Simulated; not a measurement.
# K3P (P6_3/mmc): relaxation for a chemical potential

A reference phase for chemical potentials: K3P (P6_3/mmc).

Program: an electronic-structure code. Level of theory: plane-wave PAW DFT, PBEsol; relaxation of a reference phase for chemical potentials; PAW set soft_1. Results are calculated unless marked as measured.

## (1) The starting structure

The structure is hexagonal, space group P6_3/mmc (No. 194). Conventional cell: a = 5.674 Å, b = 5.674 Å, c = 10.022 Å, α = 90.00°, β = 90.00°, γ = 120.00°. Nearest to K lie 4 P at 3.32 to 3.69 Å and 7 K at 3.38 to 3.69 Å. K has 3 P at 3.28 Å and 6 K at 3.69 Å nearest. P has 11 K at 3.28 to 3.69 Å nearest. Farther neighbours are not listed.

## (2) Reference phase

Cell and atoms are relaxed together, until forces and stress fall under their thresholds.

pbesol/input.yaml reads:

```yaml
crystal:
  lattice:
    - [5.6740264, 0.0, 0.0]
    - [-2.8370132, 4.913851, 0.0]
    - [0.0, 0.0, 10.0219997]
  atoms:
    - { symbol: K, position: [0.33333333, 0.66666667, 0.58114058] }
    - { symbol: K, position: [0.66666667, 0.33333333, 0.08114058] }
    - { symbol: K, position: [0.66666667, 0.33333333, 0.41885942] }
    - { symbol: K, position: [0.33333333, 0.66666667, 0.91885942] }
    - { symbol: K, position: [0.0, 0.0, 0.75] }
    - { symbol: K, position: [0.0, 0.0, 0.25] }
    - { symbol: P, position: [0.66666667, 0.33333333, 0.75] }
    - { symbol: P, position: [0.33333333, 0.66666667, 0.25] }
basis:
  ecutwfc: 420
  xc_grid: 2
hamiltonian:
  xc: pbesol
  pseudopotentials: { kind: paw, paw: { folder: soft_1 }, xc_functional: pbe }
kpoints:
  mp_grid: { grid: [8, 8, 4] }
scf:
  occupations: { method: fermi_dirac, width: 0.05 }
  max_iter: 150
output:
  forces: true
  stress: true
relax:
  f_tol: 0.01
  max_steps: 60
  cell: {}
checkpoint:
  write: "../pbesol.run"
  compress: false
  write_wavefunctions: false
  write_every: 100000
```

Started as:

```
$ dft run input.yaml --threads 4 --pin off --max-ram 7536MiB --backend cpu --events-out ev --progress --plain --runs-dir out
```

Numbers of over 12 decimals in the logs are rounded to 6 here.

What it wrote:

```text
[... repeated set-up lines and file paths are left out, and long positions are rounded to six places ...]
Engine: dft, aarch64-unknown-linux-gnu
Pseudopotentials: kind: paw
Pseudopotential: K, paw, valence charge 9, recommended cutoff 420 eV (normal), soft_1/K.paw
Pseudopotential: P, paw, valence charge 5, recommended cutoff 420 eV (normal), soft_1/P.paw
Functional definition: PBEsol
  exchange = pbesol_x
  correlation = pbesol_c
Crystal: 8 atoms, lattice volume = 279.427 Å³
Basis set: ecut = 420 eV, 5505 PW (Γ), exchange–correlation on 80×80×144 points (8 copies of the dense FFT grid, shifted against one another)
Bands: 40, of which v1, the nominal top of the filled ones, is band 32 counted from 1 (31 counted from 0)
Symmetry: 24 space group operations
Space group: P63/mmc (ITA 194), of the structure as read, at distance tolerance 6.5e-5 Å
k-points: 30 of 256
Non-local potential: K, projectors of the file, l = 0: 3, l = 1: 2, l = 2: 2
Non-local potential: P, projectors of the file, l = 0: 2, l = 1: 2, l = 2: 1
PAW form: soft (Blöchl's): semilocal exchange-correlation on the pseudo side does not see the compensation charge
PAW frozen core: K, regenerated for the run's functional, and the local potential with it (the file was generated under x = pbe(κ = 0.804, μ = 0.219515), c = pbe(β = 0.066725))
PAW frozen core: P, regenerated for the run's functional, and the local potential with it (the file was generated under x = pbe(κ = 0.804, μ = 0.219515), c = pbe(β = 0.066725))
PAW one-centre angular grid: K, 110 points (default); XC on 64 Gauss nodes
PAW one-centre angular grid: P, 110 points (default); XC on 64 Gauss nodes
Initial density: superposition of atomic densities (chi_scale 0.1, normalization cell, long waves kept (reshape's long-wave potential 0.00 eV rms))
Initial wavefunctions: pseudopotential atomic-orbital guess
Functional: x = pbesol(κ = 0.804, μ = 0.123457), c = pbesol(β = 0.046)
SCF iter   1: F=—  HF=-10578.618278 eV  |F-HF|=—  |Δ(HF+E_count)|=         —  Δρ=1.51e-2  dr2=2.33e0  ethr=3.10e-3  ⟨swp⟩=10.9  Hψ=6656  notcnv=0  defer=3
preconditioner: auto → Resta (q_TF=auto, 2.134 Å⁻¹)  ε∞=2.4  [insulator: Δε(μ)=0.834 eV  Ē_g=13.594 eV  σ=0.050 eV  W_gap=1.00  n_scr=36 (ndim 8)  ℏωp=16.0 eV  f_vac=0.000  D(μ)=0.00/eV (n_scr^D=0)  ε∞_Penn≈2.4]
SCF iter   2: F=—  HF=-10578.143922 eV  |F-HF|=—  |Δ(HF+E_count)|=   4.74e-1  Δρ=9.44e-3  dr2=4.46e-1  ethr=3.10e-3  ⟨swp⟩=2.3  Hψ=1783  notcnv=0  defer=58
SCF iter   3: F=—  HF=-10578.082779 eV  |F-HF|=—  |Δ(HF+E_count)|=   6.11e-2  Δρ=3.19e-3  dr2=1.04e-1  ethr=6.97e-4  ⟨swp⟩=2.0  Hψ=1512  notcnv=0  defer=64
SCF iter   4: F=—  HF=-10578.073117 eV  |F-HF|=—  |Δ(HF+E_count)|=   9.66e-3  Δρ=6.01e-4  dr2=1.32e-3  ethr=1.62e-4  ⟨swp⟩=2.5  Hψ=1512  notcnv=0  defer=64
SCF iter   5: F=—  HF=-10578.074155 eV  |F-HF|=—  |Δ(HF+E_count)|=   1.04e-3  Δρ=1.81e-4  dr2=1.86e-4  ethr=2.06e-6  ⟨swp⟩=2.7  Hψ=1770  notcnv=0  defer=64
SCF iter   6: F=—  HF=-10578.074273 eV  |F-HF|=—  |Δ(HF+E_count)|=   1.18e-4  Δρ=3.60e-5  dr2=7.25e-6  ethr=2.91e-7  ⟨swp⟩=3.0  Hψ=1922  notcnv=0  defer=64
SCF iter   7: F=—  HF=-10578.074434 eV  |F-HF|=—  |Δ(HF+E_count)|=   1.61e-4  Δρ=1.55e-5  dr2=6.46e-7  ethr=1.13e-8  ⟨swp⟩=2.0  Hψ=2015  notcnv=0  defer=64
SCF iter   8: F=-10578.074434 eV  HF=-10578.074434 eV  |F-HF|=1.39e-8  |Δ(HF+E_count)|=   3.59e-8  Δρ=2.31e-6  dr2=1.70e-8  ethr=1.56e-10  ⟨swp⟩=5.0  Hψ=4209  notcnv=0
SCF 1 converged in 8 iterations: F = -10578.074434 eV  dr2 = 1.70e-8
  greatest PAW one-centre occupation: 0.987 electrons in one spin orbital (limit 2), on the K atom at site 5 (counted from 0), in its partial waves of l = 0
relax step   1: F+E_penalty+E_count = -10578.07443385 eV  Δ(F+E_penalty+E_count) = +0.000e0 eV  max|allowed force component| = 5.777e-2 eV/Å  Δτ_max = 0.0000 Å  P = -0.326 GPa  Ω = 279.427 Å³  (8 SCF iters, dr2 threshold 1.00e-7 eV, accepted)
[... the SCF cycles and remarks between the steps are left out from here to the last step ...]
relax step   2: F+E_penalty+E_count = -10578.08095749 eV  Δ(F+E_penalty+E_count) = -6.524e-3 eV  max|allowed force component| = 1.459e-2 eV/Å  Δτ_max = 0.0137 Å  P = -0.152 GPa  Ω = 276.467 Å³  energy of the carried Pulay correction = +2.674e-5 eV  (5 SCF iters, dr2 threshold 3.24e-7 eV, accepted)
relax step   3: F+E_penalty+E_count = -10578.08231756 eV  Δ(F+E_penalty+E_count) = -1.360e-3 eV  max|allowed force component| = 5.499e-3 eV/Å  Δτ_max = 0.0054 Å  P = -0.009 GPa  Ω = 274.035 Å³  energy of the carried Pulay correction = +4.892e-5 eV  (5 SCF iters, dr2 threshold 6.50e-8 eV, accepted)
Initial wavefunctions: pseudopotential atomic-orbital guess (no wavefunctions were taken with the density)
iter 1 solved again at ethr=1.04e-7 eV; its pass at ethr=3.10e-3 eV (dr2=6.64e-5 eV) is discarded
SCF iter   1: F=—  HF=-10578.082135 eV  |F-HF|=—  |Δ(HF+E_count)|=         —  Δρ=4.87e-6  dr2=4.26e-8  ethr=1.04e-7  ⟨swp⟩=4.3  Hψ=10035  notcnv=0
SCF iter   2: F=—  HF=-10578.082275 eV  |F-HF|=—  |Δ(HF+E_count)|=   1.41e-4  Δρ=2.12e-6  dr2=9.03e-9  ethr=6.66e-11  ⟨swp⟩=2.8  Hψ=2281  notcnv=0
SCF iter   3: F=—  HF=-10578.082276 eV  |F-HF|=—  |Δ(HF+E_count)|=   8.07e-9  Δρ=1.04e-6  dr2=3.27e-9  ethr=1.41e-11  ⟨swp⟩=2.0  Hψ=1382  notcnv=0
SCF iter   4: F=—  HF=-10578.082276 eV  |F-HF|=—  |Δ(HF+E_count)|=   3.70e-9  Δρ=2.06e-7  dr2=2.81e-10  ethr=5.12e-12  ⟨swp⟩=2.0  Hψ=1382  notcnv=0
SCF iter   5: F=-10578.082276 eV  HF=-10578.082276 eV  |F-HF|=9.09e-12  |Δ(HF+E_count)|=  1.76e-10  Δρ=6.93e-8  dr2=8.27e-12  ethr=1.00e-12  ⟨swp⟩=5.0  Hψ=4015  notcnv=0
SCF 4 converged in 5 iterations: F = -10578.082276 eV  dr2 = 8.27e-12
relax step   4: F+E_penalty+E_count = -10578.08227551 eV  Δ(F+E_penalty+E_count) = +4.205e-5 eV  max|allowed force component| = 5.493e-3 eV/Å  Δτ_max = 0.0000 Å  P = -0.010 GPa  Ω = 274.035 Å³  stress off target by 9.84e-3 GPa  SCF on the basis re-selected at this cell (its energy is not comparable with the rows above)  (5 SCF iters)
basis re-selected at this cell: Δ(F+E_penalty+E_count) = +4.205e-5 eV, ΔP = -0.000 GPa vs the last step (what re-selecting the basis moved, of the pressure what is left beyond the Pulay correction that the steps carried, after the strain that the cell walked [...]
SCF converged after 5 iterations
Free energy (F): -10578.082276 eV
Harris-Foulkes:  -10578.082276 eV  (|F-HF|=9.09e-12)
Internal energy: -10578.080405 eV  (E = F + TS)
E sigma→0 (E₀):  -10578.081340 eV
Entropy (-TS):   -0.001871 eV (-0.234 meV/atom)
Fermi energy:    4.256646 eV
--- Per-component energies (eV) ---
  E_band       = -653.215342
  E_kinetic    = 1658.725287
  E_local      = -3738.424160  (includes V_loc(G=0)·N_el)
  E_nonlocal   = 147.926600
  E_hartree    = 1288.769270
  E_xc         = -943.842844
  E_vxc        = -1103.590524  (∫ρ·V_xc dr)
  E_paw        = -5659.136941  (= ΣΔE_a)
  E_vpaw       = -195.391013  (= ΣTr[D̂ρ^β])
  E_aug_tail   = -0.000027  (compensation charges beyond the density's cutoff)
  E_ewald      = -3332.837094
  E_core_change = 0.739504  (= ΣΔE_core)
  E_smearing   = -0.001871  (= −TS)
  E_closure    = 0.000000  (closes the sum)
  Σ components = -10578.082276   (vs F -10578.082276, Δ=0.00e0)
--- Forces (eV/Å), atoms counted from 1 ---
  atom   1  K     -0.00000000     0.00000000     0.00549337
  atom   2  K      0.00000000    -0.00000000     0.00549337
  atom   3  K      0.00000000    -0.00000000    -0.00549337
  atom   4  K     -0.00000000     0.00000000    -0.00549337
  atom   5  K      0.00000000    -0.00000000    -0.00000000
  atom   6  K     -0.00000000     0.00000000     0.00000000
  atom   7  P     -0.00000000     0.00000000     0.00000000
  atom   8  P      0.00000000    -0.00000000    -0.00000000
  max |Σ_I F_I| component: 2.31e-18 eV/Å
--- Stress (GPa, compression-positive) ---
       -0.009622      -0.000000       0.000000
       -0.000000      -0.009622       0.000000
        0.000000       0.000000      -0.009840
  P = ⅓ Tr σ = -0.0097 GPa (-0.097 kbar)
--- Relaxed structure (3 steps of the walk, 3 accepted, 1 SCFs on fresh bases) ---
  F+E_penalty+E_count = -10578.08227551 eV   max|allowed force component| = 5.493e-3 eV/Å   (the final SCF, on the basis selected at the relaxed cell)
  cell:  # Å, volume = 274.0349 Å³
    - [5.634535, 0, 0]
    - [-2.817267, 4.879650, 0]
    - [0, 0.0, 9.966880]
  atoms:
    - { symbol: K, position: [0.333333, 0.666667, 0.579242] }
    - { symbol: K, position: [0.666667, 0.333333, 0.079242] }
    - { symbol: K, position: [0.666667, 0.333333, 0.420758] }
    - { symbol: K, position: [0.333333, 0.666667, 0.920758] }
    - { symbol: K, position: [0, 0, 0.75] }
    - { symbol: K, position: [0, 0, 0.25] }
    - { symbol: P, position: [0.666667, 0.333333, 0.75] }
    - { symbol: P, position: [0.333333, 0.666667, 0.25] }
```

It took 30 s on 4 threads of Arm Neoverse N1, shared host; peak memory 0.73 GiB; 1.9 min of CPU time.

Relaxation path:

| step | energy less that of the first step (eV) | largest force component (eV/Å) | pressure (GPa) | volume (Å³) |
| --- | --- | --- | --- | --- |
| 1 | 0.0000 | 0.0578 | -0.33 | 279.43 |
| 2 | -0.0065 | 0.0146 | -0.15 | 276.47 |
| 3 | -0.0079 | 0.0055 | -0.01 | 274.03 |
| 4* | -0.0078 | 0.0055 | -0.01 | 274.03 |

Relaxation steps marked * repeat the geometry before them on a plane-wave basis chosen anew for their cell, so energy and pressure can jump there.

The run keeps the 24 symmetry operations that it works with, so distortions that break them were not tested.

| conventional cell, symmetrised | before | after | change |
| --- | --- | --- | --- |
| a (Å) | 5.674 | 5.635 | -0.7 % |
| b (Å) | 5.674 | 5.635 | -0.7 % |
| c (Å) | 10.022 | 9.967 | -0.5 % |
| volume (Å³/atom) | 34.93 | 34.25 | -1.9 % |

The atoms that moved most (Å, as changes of fractional coordinates times the final cell):

| atom | dx | dy | dz | length |
| --- | --- | --- | --- | --- |
| K4 | 0.000 | 0.000 | 0.019 | 0.019 |
| K2 | 0.000 | 0.000 | -0.019 | 0.019 |
| K3 | 0.000 | 0.000 | 0.019 | 0.019 |
| K1 | 0.000 | 0.000 | -0.019 | 0.019 |

Final coordinates:

```xyz
8
Lattice="5.6345 0.0000 0.0000 -2.8173 4.8797 0.0000 0.0000 0.0000 9.9669" Properties=species:S:1:pos:R:3 pbc="T T T"
K     0.0000    3.2531    5.7732
K     2.8173    1.6266    0.7898
K     2.8173    1.6266    4.1936
K     0.0000    3.2531    9.1771
K     0.0000    0.0000    7.4752
K     0.0000    0.0000    2.4917
P     2.8173    1.6266    7.4752
P     0.0000    3.2531    2.4917
```

This step gave:

```
energy per atom on the program's zero : -1322.2602 eV
```

The relaxation ends with a largest force component of 0.0055 eV/Å and a pressure of -0.01 GPa.

## (3) What came out

- formation energy from K (bcc) and P (black phosphorus): -0.228 eV/atom
- volume per atom, start and end: 34.93 and 34.25 Å³
- cell vectors at the end, lengths: 5.635, 5.635, 9.967 Å

In words: The cell shrank by 1.9 % in volume. First to last step the energy falls by 0.008 eV, across changes of basis; the largest move, 0.019 Å, is that of K4 and 3 other atoms alike. The energy per atom is on the program's own zero and has a meaning only in differences between runs alike.

[Logs are printed without paths, hosts, clocks, repeated set-up lines and the standing remarks that a program may print on its own settings, such as how far it seeks lower states.]

[Elemental Th, Pa, Ac and Ra were run at their measured lattice, without relaxation.]

[Hosts, paths, dates, database ids (printed as entryN), source tags and the programs' standing remarks are cut or masked in the printed files.]
